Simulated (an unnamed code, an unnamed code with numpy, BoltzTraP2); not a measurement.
# LiCNO: deformation potentials from strained cells, part 2 of 2

Aim: how do the band edges of LiCNO move and split under small strains? The cell was relaxed beforehand at this level; its volume lies 3.4 % under that of the starting entry.

unnamed code; DFT PBEsol, scalar-relativistic, plane waves, PAW.

So far. Step 5 (Strained cell: uniform, -0.5 %): The pressure is 0.62 GPa.

## 8. Strained cell: along z, +0.5 % (continued)

From the run's Fermi level; bands 1 to 9 are filled. Levels at the listed points:

| k1 | k2 | k3 | band 7 (eV) | band 8 (eV) | band 9 (eV) | band 10 (eV) | band 11 (eV) | band 12 (eV) |
| --- | --- | --- | --- | --- | --- | --- | --- | --- |
| 0 | 0 | 0 | -5.796 | -2.487 | -2.487 | 2.34 | 5.581 | 5.581 |
| 0.5 | 0.5 | 0.5 | -6.324 | -2.34 | -2.34 | 2.664 | 5.399 | 5.399 |

The relaxation ends 0.8 meV an atom lower, with a largest force component of 8.0e-5 eV/Å.

## 9. Strained cell: along z, -0.5 %

The same strain reversed: the difference of the two runs gives the linear term.

File input.yaml:

```yaml
crystal:
  lattice:
    - [1.617938361, 0.9341171483, 4.7260146462]
    - [-1.617938361, 0.9341171483, 4.7260146462]
    - [0.0, -1.8682342966, 4.7260146462]
  atoms:
    - { symbol: Li, position: [0.0069068021, 0.0069068021, 0.0069068021] }
    - { symbol: C, position: [0.4970943231, 0.4970943231, 0.4970943231] }
    - { symbol: "N", position: [0.4134906014, 0.4134906014, 0.4134906014] }
    - { symbol: O, position: [0.5825082735, 0.5825082735, 0.5825082735] }
kpoints:
  mp_grid: { grid: [6, 6, 6] }
hamiltonian:
  xc: pbesol
scf:
  occupations: { method: gaussian, width: 0.01 }
  n_extra_bands: 8
output:
  forces: true
  stress: true
  eigenvalues: true
  eigenstates: { kpoints: [[0.0, 0.0, 0.0], [0.5, 0.5, 0.5]] }
  write_potential: true
  volumetric_format: npy
relax:
  adjacent_minimum: "off"
  f_tol: 0.002
  max_steps: 30
```

Run with:

```sh
$ dft run input.yaml --threads 2 --pin off --max-ram 5120MiB --backend cpu --events-out ev --progress --plain --runs-dir out
```

Numbers of over 12 decimals in the logs are rounded to 6 here.

Log:

```text
[...]
Crystal: 4 atoms, lattice volume = 42.856 Å³
Basis set: ecut = 420 eV, 861 PW (Γ), FFT grids on a1−a2, a2, −a2+a3, exchange–correlation on 48×72×48 points (8 copies of the dense FFT grid, shifted against one another)
Bands: 17, of which v1, the nominal top of the filled ones, is band 9 counted from 1 (8 counted from 0)
Symmetry: 6 space group operations
[...]
--- Relaxed structure (7 steps of the walk, 6 accepted, 0 SCFs on fresh bases) ---
  F+E_penalty+E_count = -1390.44052739 eV   max|allowed force component| = 5.333e-4 eV/Å
  atoms:
    - { symbol: Li, position: [0.00661761, 0.00661761, 0.00661761] }
    - { symbol: C, position: [0.497180, 0.497180, 0.497180] }
    - { symbol: N, position: [0.413185, 0.413185, 0.413185] }
    - { symbol: O, position: [0.583017, 0.583017, 0.583017] }
[key lines of the parts left out:]
SCF converged after 6 iterations
Free energy (F): -1390.440527 eV
Fermi energy:    4.323879 eV
P = ⅓ Tr σ = 0.3033 GPa (3.033 kbar)
```

Elapsed: 9.3 s, on 2 threads of Arm Neoverse V2, shared host; peak memory 0.32 GiB; 18 s of CPU time.

From the run's Fermi level; bands 1 to 9 are filled. Levels at the listed points:

| k1 | k2 | k3 | band 7 (eV) | band 8 (eV) | band 9 (eV) | band 10 (eV) | band 11 (eV) | band 12 (eV) |
| --- | --- | --- | --- | --- | --- | --- | --- | --- |
| 0 | 0 | 0 | -5.736 | -2.507 | -2.507 | 2.345 | 5.588 | 5.588 |
| 0.5 | 0.5 | 0.5 | -6.347 | -2.345 | -2.345 | 2.659 | 5.39 | 5.39 |

The relaxation ends 0.8 meV an atom lower, with a largest force component of 5.3e-4 eV/Å.

## 10. Deformation potentials

Levels of different cells share no zero. Differences between bands need none; single edges are taken against a deep semicore band.

This step: DFT PBEsol, scalar-relativistic, plane waves, PAW (unnamed code with numpy post-processing).

This step gave:

| Quantity | Value |
| --- | --- |
| modulus for uniform scaling (Voigt) | 39.9 GPa |
| conduction volume potential | 2.088 eV, from the deepest semicore band |
| valence volume potential | 2.674 eV, from the deepest semicore band |
| longitudinal constants | 45.4, 45.4, 149.9 GPa, along x, y and z of the run's Cartesian frame, ions relaxed |
| effective acoustic potentials | 3.51, 4.26 eV, electrons and holes, as the scattering model takes them: the volume part, with a shear part where a uniaxial potential or b and d were obtained; below cubic symmetry the r.m.s. over the strain directions that were run, each counted once |
| bulk modulus | 34.4 GPa |
| volume deformation potential of the gap | -0.586 eV, dE_gap/dlnV |
| pressure coefficient of the gap | 13.5 meV/GPa |

Central differences at +-0.005; hydro per unit volume strain; mean over a degenerate set; potential at the nuclei: smooth potential under a Gaussian of 0.2 Å, mean over atoms; neither reference gives absolute potentials. Deformation, by row:

| strain | band | point | kx (Å⁻¹) | ky (Å⁻¹) | kz (Å⁻¹) | dE/d(strain), from the electrostatic potential at the nuclei (eV) | the same from the deepest semicore band (eV) | lowest branch less the mean (eV) | highest branch less the mean (eV) |
| --- | --- | --- | --- | --- | --- | --- | --- | --- | --- |
| hydro | conduction | Γ | 0 | 0 | 0 | - | 2.088 | - | - |
| hydro | valence | T | 0 | 0 | -0.661 | - | 2.674 | 0 | 0 |
| xx | conduction | Γ | 0 | 0 | 0 | - | 0.672 | - | - |
| xx | valence | T | 0 | 0 | -0.661 | - | 1.063 | -0.086 | 0.086 |
| zz | conduction | Γ | 0 | 0 | 0 | - | 4.923 | - | - |
| zz | valence | T | 0 | 0 | -0.661 | - | 5.936 | 0 | 0 |

One per cent more volume, by uniform scaling, moves the gap of 4.69 eV by -6 meV.

## 11. Summary of results

| Item | Value |
| --- | --- |
| modulus for uniform scaling (Voigt) | 39.9 GPa |
| conduction volume potential | 2.088 eV, from the deepest semicore band |
| valence volume potential | 2.674 eV, from the deepest semicore band |
| longitudinal constants | 45.4, 45.4, 149.9 GPa, along x, y and z of the run's Cartesian frame, ions relaxed |
| effective acoustic potentials | 3.51, 4.26 eV, electrons and holes, as the scattering model takes them: the volume part, with a shear part where a uniaxial potential or b and d were obtained; below cubic symmetry the r.m.s. over the strain directions that were run, each counted once |
| bulk modulus | 34.4 GPa |
| volume deformation potential of the gap | -0.586 eV, dE_gap/dlnV |
| pressure coefficient of the gap | 13.5 meV/GPa |

The gap changes by -0.59 eV per unit of uniform volume strain, and by 14 meV per GPa of hydrostatic pressure. Uniform shrinking of the cell opens the gap. Pressure strains the axes unevenly, so the pressure coefficient follows from the strain along each axis and is not the volume potential over the bulk modulus. Differences between bands need no reference. Shifts of a single edge depend on the reference, and the one used here is not absolute. Heavy hole masses rest on level differences of a few meV, which the changing plane-wave count disturbs at this cutoff; they can be off by a quarter. Below cubic symmetry pressure strains the axes unequally, so the pressure coefficient is built from the potentials along the axes and differs from −a/B.

[Launcher and loader lines and one remark on files are left out of these logs.]

[Logs are printed without paths, hosts, clocks, repeated set-up lines and the standing remarks that a program may print on its own settings, such as how far it seeks lower states.]

[Hosts, paths, dates, database ids (printed as entryN), source tags and the programs' standing remarks are cut or masked in the printed files.]
